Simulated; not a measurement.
# Bands by layer and vacuum level of bilayer T-TiS2, part 2 of 3

How far below the vacuum do the levels of bilayer T-TiS2 lie, and where along the normal do they sit?

DFT, PBE, plane-wave PAW, default files, scalar-relativistic.

So far, work function, upper face (eV): step 3 (relaxing the atoms) 5.76.

## Step 4: Layer-resolved bands, DOS and potential

This is the main run. States are solved along the surface zone's path and weighed by where they lie along the normal, since photoemission sees the top layers.

input.yaml

```yaml
crystal:
  lattice:
    - [3.3532117628, 0.0, 0.0]
    - [-1.6766058814, 2.9039665708, 0.0]
    - [0.0, 0.0, 23.5425]
  atoms:
    - { symbol: S, position: [0.3333333333, 0.6666666667, 0.6800550594] }
    - { symbol: Ti, position: [0.0, 0.0, 0.6185962494] }
    - { symbol: S, position: [0.6666666667, 0.3333333333, 0.5577567529] }
    - { symbol: S, position: [0.3333333333, 0.6666666667, 0.4422432471] }
    - { symbol: Ti, position: [0.0, 0.0, 0.3814037506] }
    - { symbol: S, position: [0.6666666667, 0.3333333333, 0.3199449406] }
kpoints:
  mp_grid: { grid: [12, 12, 1] }
scf:
  occupations: { method: fermi_dirac, width: 0.02 }
  n_extra_bands: 8
hamiltonian:
  xc: pbe
  pseudopotentials: { kind: paw }
output:
  forces: true
  write_potential: true
  volumetric_format: []
  efg: { contact_densities: true }
  dos:
    projected: true
    de: 0.05
    e_range: [-30, 12]
    method: { smearing: { sigma: 0.12, scheme: gaussian } }
  eigenstates:
    kpoints:
      - [0.33333333, 0.33333333, 0.0]
      - [0.31666667, 0.31666667, 0.0]
      - [0.3, 0.3, 0.0]
      - [0.28333333, 0.28333333, 0.0]
      - [0.26666667, 0.26666667, 0.0]
      - [0.25, 0.25, 0.0]
      # [... 40 more points ...]
      - [0.36666667, 0.26666667, 0.0]
      - [0.35, 0.3, 0.0]
    e_range: [-8.0, 6.0]
    unfold:
      supercell_matrix: [[1, 0, 0], [0, 1, 0], [0, 0, 1]]
      layers:
        axis: 3
        edges: [0.148667, 0.409286, 0.454643, 0.545357, 0.590714, 0.851333]
```

The run is started by

```console
dft run input.yaml --threads 2 --pin off --max-ram 4096MiB --backend cpu --events-out ev --progress --plain --runs-dir out
```

Numbers of over 12 decimals in the logs are rounded to 6 here.

Output:

```text
[...]
Crystal: 6 atoms, lattice volume = 229.248 Å³
Basis set: ecut = 420 eV, 4507 PW (Γ), exchange–correlation on 48×48×320 points (8 copies of the dense FFT grid, shifted against one another)
Bands: 32, of which v1, the nominal top of the filled ones, is band 24 counted from 1 (23 counted from 0)
Symmetry: 12 space group operations
[...]
k-points: 19 of 144
[...]
SCF iter   1: F=—  HF=-8615.297872 eV  |F-HF|=—  |Δ(HF+E_count)|=         —  Δρ=2.29e-3  dr2=4.33e-2  ethr=1.77e-3  ⟨swp⟩=8.7  Hψ=3084  notcnv=0
[...]
SCF iter   8: F=-8615.296707 eV  HF=-8615.296707 eV  |F-HF|=3.04e-8  |Δ(HF+E_count)|=   7.56e-8  Δρ=1.77e-6  dr2=7.22e-9  ethr=2.08e-10  ⟨swp⟩=15.6  Hψ=4548  notcnv=0
SCF 1 converged in 8 iterations: F = -8615.296707 eV  dr2 = 7.22e-9
[...]
NSCF: frozen V_eff on 48 k-points
WARN: The input density's exchange-correlation potential varies sharply where the density is thin. Do not read a vacuum level from v_tot or v_xc, or from such a field of the output density. On a cell that repeats whose density bears no net charge and no dipole along the vacuum's axis use v_es (v_loc + v_h of the components); under efield.dipole_correction with no amplitude use v_es + v_field, which holds any external [...]
SCF converged after 8 iterations
Free energy (F): -8615.296707 eV
[...]
Internal energy: -8615.295304 eV  (E = F + TS)
E sigma→0 (E₀):  -8615.296005 eV
Entropy (-TS):   -0.001403 eV (-0.234 meV/atom)
Fermi energy:    0.989016 eV
[...]
--- Forces (eV/Å), atoms counted from 1 ---
  atom   1  S     -0.00000000    -0.00000000     0.04461745
  atom   2  Ti     0.00000000     0.00000000     0.11169441
  atom   3  S      0.00000000     0.00000000     0.06530178
  atom   4  S      0.00000000    -0.00000000    -0.06530178
  atom   5  Ti    -0.00000000    -0.00000000    -0.11169441
  atom   6  S      0.00000000     0.00000000    -0.04461745
  max |Σ_I F_I| component: 3.47e-17 eV/Å
[...]
atom   1  S  V_zz =    -2.290136   η = 0.0000   by run symmetry: allowed
            electrostatic potential = -1626.758989 V   contact ρ = 19769.917609 e/Å³
  atom   2  Ti V_zz =    -2.385169   η = 0.0000   by run symmetry: allowed
            electrostatic potential = -2518.035960 V   contact ρ = 56786.479761 e/Å³
  atom   3  S  V_zz =    -0.994067   η = 0.0000   by run symmetry: allowed
            electrostatic potential = -1626.652201 V   contact ρ = 19769.979072 e/Å³
  atom   4  S  V_zz =    -0.994067   η = 0.0000   by run symmetry: allowed
            electrostatic potential = -1626.652201 V   contact ρ = 19769.979072 e/Å³
  atom   5  Ti V_zz =    -2.385169   η = 0.0000   by run symmetry: allowed
            electrostatic potential = -2518.035960 V   contact ρ = 56786.479761 e/Å³
  atom   6  S  V_zz =    -2.290136   η = 0.0000   by run symmetry: allowed
            electrostatic potential = -1626.758989 V   contact ρ = 19769.917609 e/Å³
--- Band table (eV; the first three rows and the last of 19) ---
  k-point 0: bands = [... 20 lower, 1.0671, 1.0671, 1.1811, 1.1811, 1.5427, 1.5427, 1.5541, 1.5541, ... 4 higher]
  k-point 1: bands = [... 20 lower, 0.3983, 0.4486, 0.6515, 0.7620, 1.6997, 1.7130, 1.9342, 1.9628, ... 4 higher]
  k-point 2: bands = [... 20 lower, -0.3264, 0.1487, 0.2733, 0.3923, 1.5841, 1.6523, 2.3576, 2.3986, ... 4 higher]
  k-point 18: bands = [... 20 lower, -1.5902, -1.5463, -1.3438, -1.3438, 2.3297, 2.3383, 2.6098, 2.6098, ... 4 higher]
```

Run time: 15 s. Hardware: 2 threads of Intel Xeon Platinum 8259CL at 2.50GHz (Skylake/Cascade Lake), shared host; peak memory 0.61 GiB; 24 s of CPU time.

This step gave:

| Item | Value |
| --- | --- |
| free energy | -8615.2967 eV |
| energy at zero smearing | -8615.2960 eV |
| smearing term TS | 0.001403 eV |
| Fermi energy | 0.9890 eV |
| share of occupied states in no projected shell | 0.0096 of the occupied states in the window |
| DOS at the Fermi level | 0.8398 states/eV/cell |
| work function, upper face | 5.809 eV |
| work function, lower face | 5.809 eV |

A(k,E), total over k along the path and E. Zero: Fermi level.

Ten even steps from '_' (0.03 eV⁻¹) to '@' (6.60 eV⁻¹), each cell a mean:
```
....::::----::....______________......______________......__
::::::::------::....____________..::::----==========--::::::
%%%%##**++========--::::....::--++********++++++++++**##%%%%
++++++++++====++++**++==--==++**==::................::--++++
____....::--======++##@@%%@@##++==::....__________::--::..__
__________________....++@@++::..::----==----------::..______
________________....==##==##++::....__......::::..__________
____________..::--++##--::--****++==::..........____________
________..------****::..__..::====++****++======::..________
____..--==::--====--::::....::----..::----------++==::..____
++**++--::++++==--....::--::....==--::::----------++**++++++
%%##**##%%**========++##%%##**====**++++++************####%%
::--++**==--====::--==::..::----::::==------======++**++--::
::==--::::++++==--::..________::--====++--::..........--==::
%%++====++++==--::::::......::::::--====--------------==++%%
++****++==::::::..................::::----::::::::::::--++++
____..__________....::::..::::::..______::==--::::--==--..__
____________________________________________::----..________
____________________________________________________________
____________________________________________________________
____________________________________________________________
____________________________________________________________
```
Columns: k along the path (Å⁻¹) from 0 to 2.96; rows upwards: E (eV) from -7.7 to 2.87.

A(k,E), top over k along the path and E. Zero: Fermi level.

Values in eV⁻¹, 12 rows by 16 columns, each cell a mean:
```
0.41 0.63 0.83 0.71 0.38 0.17 0.10 0.13 0.30 0.49 0.52 0.65 0.73 0.65 0.50 0.40
2.20 1.94 1.51 1.30 1.31 0.93 0.54 0.72 1.32 1.43 1.35 1.25 1.21 1.32 1.69 2.17
0.32 0.52 0.80 0.91 1.01 1.48 2.05 1.73 1.04 0.76 0.49 0.31 0.27 0.63 0.71 0.35
0.07 0.08 0.10 0.15 0.33 0.91 1.23 1.20 0.60 0.35 0.49 0.64 0.67 0.30 0.09 0.07
0.08 0.11 0.34 0.64 1.04 0.93 0.38 0.56 1.06 1.09 0.92 0.75 0.66 0.28 0.11 0.08
0.78 0.84 0.75 0.99 0.80 0.44 0.55 0.49 0.63 0.49 0.59 0.71 0.75 1.09 0.91 0.77
1.25 1.42 1.36 0.90 0.86 1.14 1.26 1.24 0.94 1.04 0.91 1.11 1.23 1.26 1.44 1.26
0.95 0.71 0.98 1.17 0.90 0.44 0.21 0.28 0.72 1.03 1.04 0.58 0.45 0.45 0.61 0.96
0.87 0.88 0.57 0.34 0.34 0.37 0.39 0.38 0.36 0.36 0.56 0.60 0.43 0.48 0.74 0.86
0.07 0.07 0.06 0.05 0.06 0.16 0.24 0.21 0.10 0.05 0.07 0.29 0.48 0.45 0.20 0.07
0.03 0.03 0.02 0.02 0.02 0.02 0.03 0.02 0.02 0.02 0.02 0.03 0.04 0.04 0.03 0.03
0.01 0.01 0.01 0.01 0.01 0.01 0.01 0.01 0.01 0.01 0.01 0.02 0.02 0.02 0.02 0.01
```
Columns: k along the path (Å⁻¹) from 0 to 2.96; rows upwards: E (eV) from -7.7 to 2.87.

A(k,E), middle over k along the path and E. Zero: Fermi level.

Values in eV⁻¹, 12 rows by 16 columns, each cell a mean:
```
0.05 0.08 0.11 0.11 0.08 0.04 0.03 0.03 0.06 0.07 0.05 0.04 0.03 0.03 0.05 0.04
0.17 0.15 0.15 0.17 0.20 0.19 0.17 0.19 0.21 0.17 0.11 0.05 0.02 0.04 0.10 0.16
0.02 0.05 0.09 0.11 0.13 0.18 0.21 0.19 0.14 0.12 0.10 0.06 0.05 0.12 0.09 0.03
0.01 0.02 0.02 0.05 0.13 0.26 0.40 0.35 0.20 0.10 0.10 0.14 0.15 0.06 0.02 0.01
0.03 0.04 0.19 0.36 0.41 0.37 0.19 0.26 0.40 0.45 0.36 0.28 0.24 0.11 0.04 0.03
0.37 0.44 0.33 0.28 0.24 0.15 0.20 0.18 0.19 0.15 0.26 0.30 0.31 0.46 0.44 0.36
0.64 0.58 0.50 0.29 0.20 0.19 0.18 0.19 0.18 0.27 0.30 0.45 0.55 0.57 0.63 0.65
0.26 0.25 0.28 0.33 0.21 0.11 0.06 0.08 0.17 0.27 0.31 0.20 0.16 0.16 0.24 0.27
0.45 0.41 0.37 0.31 0.30 0.22 0.17 0.19 0.27 0.32 0.36 0.29 0.19 0.20 0.32 0.44
0.03 0.04 0.03 0.03 0.05 0.15 0.22 0.19 0.08 0.03 0.04 0.15 0.23 0.22 0.10 0.04
0.01 0.01 0.01 0.01 0.01 0.01 0.01 0.01 0.01 0.01 0.01 0.01 0.02 0.02 0.01 0.01
0.01 0.01 0.01 0.00 0.00 0.01 0.01 0.01 0.01 0.00 0.01 0.01 0.01 0.01 0.01 0.01
```
Columns: k along the path (Å⁻¹) from 0 to 2.96; rows upwards: E (eV) from -7.7 to 2.87.

Peaks of A(k,E) at the labelled points: for each region the eleven nearest the zero at most, each over 6 % of that point's highest, and the highest may be left out; weight and spread sum the levels within three half widths or 0.3 eV, so near peaks share levels. Peaks of the spectral function, the first 40 of 64 rows:

```
point  weight on  E (eV)  A (1/eV)  weight near the peak  rms spread of levels (eV)
    K      total    -4.2     7.332                     6                      0.173
    K      total   -2.56     7.961                     6                      0.198
    K      total    1.36     5.705                     4                      0.138
    K      total    1.64      6.76                     6                      0.198
    K        top   -4.16     2.578                 1.723                      0.152
    K        top   -2.88     1.184                 1.219                      0.161
    K        top   -2.56     2.433                 1.939                      0.206
    K        top   -2.38     2.211                 1.597                      0.118
    K        top    1.36     2.501                 1.751                      0.138
    K        top    1.64     2.957                 2.635                      0.198
    K     middle   -4.44     1.037                 0.592                      0.093
    K     middle   -2.56     1.479                 0.999                      0.173
    K     middle    1.64     0.303                 0.191                      0.122
    Γ      total   -5.24     2.222                     1                          0
    Γ      total   -4.32      2.28                     1                          0
    Γ      total   -2.66     8.597                     4                      0.016
    Γ      total   -2.04     2.721                     1                          0
    Γ      total   -0.76     2.583                     1                          0
    Γ      total    0.16     8.574                     8                      0.216
    Γ      total    0.56     9.815                     7                      0.251
    Γ      total    0.96     3.618                     5                      0.171
    Γ      total    1.42     2.748                     2                      0.222
    Γ        top   -5.24     0.658                 0.292                          0
    Γ        top   -4.32     0.894                 0.397                          0
    Γ        top   -2.66      3.06                 1.426                      0.016
    Γ        top   -2.04     0.915                 0.331                          0
    Γ        top   -0.76      0.82                 0.314                          0
    Γ        top    0.16     2.514                 2.849                      0.209
    Γ        top    0.56     4.144                 2.703                      0.232
    Γ        top    0.96     1.422                  2.16                      0.165
    Γ        top    1.42     0.931                 0.717                      0.221
    Γ     middle   -5.24     0.608                 0.282                          0
    Γ     middle   -4.32     0.287                 0.124                          0
    Γ     middle   -2.66     0.377                 0.164                      0.016
    Γ     middle   -2.04     0.436                 0.189                          0
    Γ     middle   -0.76      0.47                 0.203                          0
    Γ     middle    0.12     0.867                 0.476                       0.11
    Γ     middle       1     0.202                 0.246                      0.294
    Γ     middle    1.42     0.377                 0.222                      0.196
    M      total    -5.4     4.337                     2                      0.012
```

The DOS has structure finer than the step of the table below, so its rows give means over 0.5 eV, whole bins alone (the curve runs from -15.6 to 2.67 eV). Peaks (eV: height): total -12.03: 10.8, -4.03: 6.67, -2.73: 12.8, 1.68: 11.7; S 3p -4.03: 5.04, -3.42: 3.20, -2.73: 8.17, -1.43: 5.22; Ti 3d -2.73: 4.23, 0.78: 4.42, 1.68: 9.80; S 3s -11.93: 9.45; Ti 4s -13.32: 0.495, -12.93: 0.479, -12.62: 0.404, -4.83: 0.289.

* holds the states left over by the projection beside any projected weight of its own. Table of DOS by E, zero at the Fermi level; means over each step; values in states/eV/cell:

```
E (eV)   total     S 3p    Ti 3d     S 3s    Ti 4s   Ti 4p*
 -14.5       0        0        0        0        0        0
 -14.0   0.129  0.00109   6.9e-5   0.0741   0.0533   1.6e-4
 -13.5    1.03   0.0198  0.00263    0.623    0.376  0.00321
 -13.0    1.53   0.0452   0.0166     1.05    0.407  0.00928
 -12.5    4.04    0.100    0.200     3.36    0.341   0.0265
 -12.0    8.74    0.125    0.706     7.69    0.161   0.0576
 -11.5   0.536  0.00686   0.0366    0.485  0.00275  0.00493
 -11.0       0        0        0        0        0        0
 -10.5       0        0        0        0        0        0
 -10.0       0        0        0        0        0        0
  -9.5       0        0        0        0        0        0
  -9.0       0        0        0        0        0        0
  -8.5       0        0        0        0        0        0
  -8.0       0        0        0        0        0        0
  -7.5       0        0        0        0        0        0
  -7.0       0        0        0        0        0        0
  -6.5       0        0        0        0        0        0
  -6.0  3.4e-5   2.3e-5        0        0   4.4e-6   2.7e-7
  -5.5   0.609    0.417    0.108  0.00836   0.0701  0.00555
  -5.0    2.88     2.04    0.503   0.0654    0.238   0.0326
  -4.5    4.94     3.78    0.794   0.0941    0.196   0.0820
  -4.0    5.45     4.03    0.940    0.192    0.186    0.102
  -3.5    3.65     2.58    0.778    0.108    0.117   0.0676
  -3.0    7.61     5.19     2.10    0.140   0.0639    0.127
  -2.5    8.41     5.47     2.60    0.168   0.0538    0.116
  -2.0    4.41     3.49    0.690    0.114   0.0304   0.0822
  -1.5    5.70     4.72    0.741   0.0974   0.0261    0.112
  -1.0    2.68     2.21    0.395   0.0244  0.00328   0.0462
  -0.5    1.42     1.15    0.241   0.0115  0.00325   0.0198
   0.0    1.06    0.326    0.689   0.0156  0.00751   0.0266
   0.5    3.84    0.684     2.99   0.0477   0.0276   0.0937
   1.0    3.98    0.787     3.08   0.0180   0.0166   0.0784
   1.5    7.42     1.49     5.81   0.0195   0.0201   0.0918
   2.0    7.75     1.13     6.43   0.0183    0.120   0.0577
```

Sums over each group's atoms; a table of it gives point samples, which can step over narrow peaks. The DOS of the group by E, zero at the Fermi level; 7 of 10 lines; values in states/eV:

```
E (eV)  other layers: S 3p  layer 1: S 3p  layer 3: S 3p  layer 2: Ti 3d  other layers: Ti 3d  other layers: S 3s  layer 1: S 3s
   -15                   0              0              0               0                    0                   0              0
   -14              1.9e-4         1.5e-4         4.2e-5          7.7e-6               7.7e-6              0.0156        0.00412
   -13              0.0250        0.00948         0.0155         0.00840              0.00840               0.562          0.209
   -12              0.0706         0.0358         0.0349           0.436                0.436                4.60           2.49
   -11                   0              0              0               0                    0                   0              0
   -10                   0              0              0               0                    0                   0              0
    -9                   0              0              0               0                    0                   0              0
    -8                   0              0              0               0                    0                   0              0
    -7                   0              0              0               0                    0                   0              0
    -6                   0              0              0               0                    0                   0              0
    -5               0.900          0.283          0.617           0.223                0.223              0.0318         0.0208
    -4                2.33           1.46          0.870           0.514                0.514               0.108         0.0522
    -3                2.63           1.19           1.45           0.974                0.974              0.0724         0.0338
    -2                1.53          0.848          0.679           0.311                0.311              0.0481         0.0269
    -1               0.871          0.449          0.422           0.155                0.155              0.0101        0.00368
     0               0.132         0.0712         0.0604           0.300                0.300             0.00722        0.00394
     1               0.367          0.189          0.178            1.40                 1.40             0.00681        0.00240
     2               0.668          0.365          0.304            3.86                 3.86              0.0110        0.00529
```

This run's widths, added to any smearing of the DOS itself: Gaussian 0.6 eV, Lorentzian 0.1 eV plus 0.08 an eV of depth. Intensity against binding energy, zero at the Fermi level; values in % of the maximum within 13 eV:

```
binding energy (eV)  40.8 eV  400 eV  1486.7 eV  5414.7 eV
                 -1     1.11    1.47       1.01      0.516
                  0     7.75    7.72       4.29       1.59
                  1     27.4    43.1       25.5       8.79
                  2     52.7    70.3       41.6       15.6
                  3     84.5    87.5       49.1       18.1
                  4     44.4    61.0       37.7       15.9
                  5     23.7    33.3       21.4       9.49
                  6     4.19    5.94       4.35       2.44
                  7     1.65    2.60       2.53       1.92
                  8     1.26    2.31       2.84       2.52
                  9     1.42    3.00       4.31       4.10
                 10     2.42    5.58       8.70       8.56
                 11     7.50    17.8       28.7       28.5
                 12     24.7    60.0       97.7       97.6
                 13     12.0    32.6       54.2       54.7
                 14     3.73    10.6       17.8       18.0
                 15     1.45    3.87       6.33       6.37
```

Maxima picked by a test of local sharpness, so broad peaks and shoulders can be missing; peaks within 0.45 eV of a curve's cut are left out. Valence peaks, by row:

```
photon energy (eV)  binding energy (eV)  height (% of the maximum within 13 eV)  main shell  its share (%)
              40.8                 12.1                                   25.05        S 3s          62.81
              40.8                  2.7                                     100       Ti 3d          83.06
               400                 12.1                                   61.28        S 3s          92.48
               400                 4.05                                   61.09        S 3p          76.33
               400                  2.7                                     100        S 3p          68.45
              1487                12.15                                     100        S 3s          97.35
              1487                 4.05                                   37.86        S 3p          76.12
              1487                  2.7                                   55.27        S 3p          77.27
              5415                12.15                                     100        S 3s          98.01
              5415                 4.05                                   15.96        S 3p          54.92
              5415                  2.7                                   19.97        S 3p           65.2
```

[end of part 2 of 3]

[Logs are printed without paths, hosts, clocks, repeated set-up lines and the standing remarks that a program may print on its own settings, such as how far it seeks lower states.]

[Hosts, paths, dates, database ids (printed as entryN), source tags and the programs' standing remarks are cut or masked in the printed files.]

[Maps of the electrostatic potential energy from the program leave out the sawtooth potential of an applied field or a dipole correction, so their vacuum need not be flat; work functions include it.]
